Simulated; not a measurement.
# Settings and their price: Pnnm (COD entry) AlH3, size series (24 atoms)

Symmetry: Pnnm, No. 58, orthorhombic system. The conventional cell has a = 5.381 Å, b = 7.356 Å, c = 5.775 Å, α = 90.00°, β = 90.00°, γ = 90.00°. Al has 6 H at 1.77 to 1.78 Å nearest. Nearest to Al lie 6 H at 1.66 to 1.79 Å. H has 2 Al at 1.67 Å nearest. H has 2 Al at 1.78 to 1.79 Å nearest. H has 2 Al at 1.68 to 1.71 Å nearest. Nearest to H lie 2 Al at 1.66 to 1.77 Å. Pnnm (COD entry) AlH3 (cell 5.381, 7.356, 5.775, 90, 90, 90), 1 x 1 x 1 conventional cells; ideal positions. Farther neighbours are not listed.

Geometry: as built.

Reference run: Kohn-Sham DFT, PBE, PAW (set soft_2), plane waves, cutoff 420 eV, k-mesh 5×4×5, fixed occupations.

* r.m.s. force component: 0.3617 eV/Å
* pressure: 0.1863 GPa
* gap (highest filled to lowest empty level): 3.175 eV
* SCF cycles: 6
* time: 3.2 s on 8 threads of AMD EPYC 7B13 (Zen 3), shared host

**Question.** The cell is repeated and solved at Γ. How do error, time and memory go?
- plane waves, 24 atoms (1×1×1)
- support functions, 24 atoms (1×1×1)
- plane waves, 432 atoms (3×2×3)
- support functions, 432 atoms (3×2×3)
- support functions, 1152 atoms (4×3×4)
- truncated density matrix, 1152 atoms (4×3×4)

Differences are against the typed cell on a 5×4×5 mesh, which samples like Γ on 2400 atoms (r.m.s. force component 0.362 eV/Å, gap 3.18 eV). Every repeated cell is solved at Γ, and forces are averaged over the copies of each atom. Hardware: 8 threads of AMD EPYC 7B13 (Zen 3), shared host.

| atoms | repeats | basis | Δ force, r.m.s. (meV/Å) | Δ energy (meV/atom) | less plane waves of the same size (meV/atom) | gap (eV) | spread among copies (meV/Å) | SCF cycles | time | host memory (GiB) |
| --- | --- | --- | --- | --- | --- | --- | --- | --- | --- | --- |
| 24 | 1×1×1 | plane waves | 198 | -33.3 | - | 3.85 | - | 6 | 0.34 s | 0.38 |
| 24 | 1×1×1 | support functions | 198 | -35.2 | -1.9 | 3.85 | - | 9 | 4 s | 0.59 |
| 432 | 3×2×3 | plane waves | 1.10 | 0.142 | - | 3.33 | 0 | 8 | 23 s | 6.6 |
| 432 | 3×2×3 | support functions | 1.59 | -1.69 | -1.8 | 3.33 | 0 | 9 | 78 s | 5.9 |
| 1152 | 4×3×4 | support functions | 0.568 | -1.80 | - | 3.04 | 0.12 | 11 | 4.4 min | 11 |
| 1152 | 4×3×4 | truncated density matrix | 0.614 | -1.80 | - | - | 0.14 | 10 | 9 min | 14 |

Repeating the cell at Γ samples more k-points: in plane waves the energy difference from the dense mesh goes from -33.3 meV/atom at 24 atoms to 0.142 at 432, and the force difference from 198 to 1.1 meV/Å; the gap goes from 3.85 to 3.33 eV. At 1152 atoms truncation (run in mixed precision) changes the energy by +0.0006 meV/atom and takes 2.1 times the time of the full density matrix. At equal size the support functions lie 1.8 to 1.9 meV/atom below plane waves, likely because their grid holds more waves than 420 eV; no run tests this. At the largest size the support functions' forces differ from the reference by 0.16 % of the r.m.s. force, which holds the difference of sampling between the two as well as that of the basis. In some support-function runs the search for missed states was left out or partial. Plane waves may use the symmetry of this cell, which the support-function runs switch off.

[Hosts, paths, dates, database ids (printed as entryN), source tags and the programs' standing remarks are cut or masked in the printed files.]
